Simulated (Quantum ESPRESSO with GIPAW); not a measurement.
# From a shielding tensor to span, skew and asymmetry: 1H in ScHO2

A GIPAW calculation (PBEsol, plane-wave PAW, Quantum ESPRESSO with GIPAW in a patched development version; no macroscopic shape term) gives this shielding tensor, in ppm and Cartesian axes, for one H site of ScHO2 (atom 7; bound to O, H bond to O at 1.68 Å; site symmetry m):

```
      6.495        0.000        0.000
      0.000       17.665      -12.172
      0.000      -10.229       20.129
```

The cell is the Cmc2_1 form of a database entry, atoms relaxed, static and at 0 K.

Shifts follow from reference lines fitted to measured solids with this functional and these files. 1H: δ = (29.71 − σ) / 1.204, zero at TMS, fitted to 11 measured values, from Ca(BH4)2, Ca(OH)2, CsH2PO4, LiBH4, LiH, MgH2, NaH, NaOH and NH4H2PO4, with a scatter of 0.61 ppm r.m.s., with σ taken with the shape term of a sphere (4.8 ppm here). Kinds of site that fitted badly were split off after the misses were seen, so the scatter is that of the points kept.

**Task.** Find the isotropic shielding, the principal values, span and skew, and the reduced anisotropy and asymmetry, and turn them into shifts.

1. The isotropic value is a third of the trace: (6.495 + 17.665 + 20.129) / 3 = 14.76 ppm.

2. Line positions depend to first order on the symmetric part alone, (σ + σᵀ)/2. The antisymmetric part, at most 0.97 ppm here, drops out. Less the isotropic value, the symmetric part is

```
     -8.268        0.000        0.000
      0.000        2.902      -11.200
      0.000      -11.200        5.366
```

3. For this traceless matrix D, let p = tr(D²)/6 = 59.41 and q = det(D)/2 = 454.2. With φ = arccos(q / p^(3/2)) / 3 = 2.43°, the eigenvalues are 2√p cos(φ + 120°·m): 15.40, -7.13 and -8.27. So σ11 = 6.50, σ22 = 7.63 and σ33 = 30.17 ppm.

4. Span Ω = σ33 − σ11 = 23.67 ppm. Skew κ = 3(σ_iso − σ22)/Ω = 0.90.

5. In the Haeberlen order, zz is the value farthest from σ_iso (30.17), yy the nearest (7.63). The reduced anisotropy is σ_zz − σ_iso = 15.40 ppm and η = (σ_yy − σ_xx)/(σ_zz − σ_iso) = 0.07.

6. On the shift scale δ = (29.71 − σ − 4.84) / 1.204: δ_iso = 8.39 ppm, δ11 = 15.26, δ22 = 14.32, δ33 = -4.40 ppm. From the shielding alone, a static powder pattern of a rigid site has its edges at δ11 and δ33 and its peak at δ22; dipolar couplings among these abundant spins would blur it. The line's scatter, 0.61 ppm, is the least error to expect on δ_iso. The slope was fitted to isotropic values, so its use on principal values is an assumption. The sphere's term is a rough estimate taken as isotropic; its anisotropy can move the principal values by a few ppm, most in hexagonal and trigonal cells, where this build's susceptibility is unreliable.

Wall times in the study that this comes from, which may hold more runs than are used here (PBEsol, ScHO2, 8 atoms, k-mesh 6×6×5, cutoff 60 Ry), all on 4 MPI ranks of Arm Neoverse V1, shared host:

| program | run | wall time |
| --- | --- | --- |
| Quantum ESPRESSO's pw.x | SCF | 5.9 min |
| Quantum ESPRESSO's gipaw.x | NMR shieldings | 17 min |

Each time is that of one step. Some steps read the files of earlier runs, which need not all be listed here.

[Banner, clock, file and message-heading lines were taken out of the pw.x and gipaw.x logs.]

[Logs are printed without paths, hosts, clocks, repeated set-up lines and the standing remarks that a program may print on its own settings, such as how far it seeks lower states.]

[Hosts, paths, dates, database ids (printed as entryN), source tags and the programs' standing remarks are cut or masked in the printed files.]

[This study's Quantum ESPRESSO runs used a patched development version (8.0dev).]
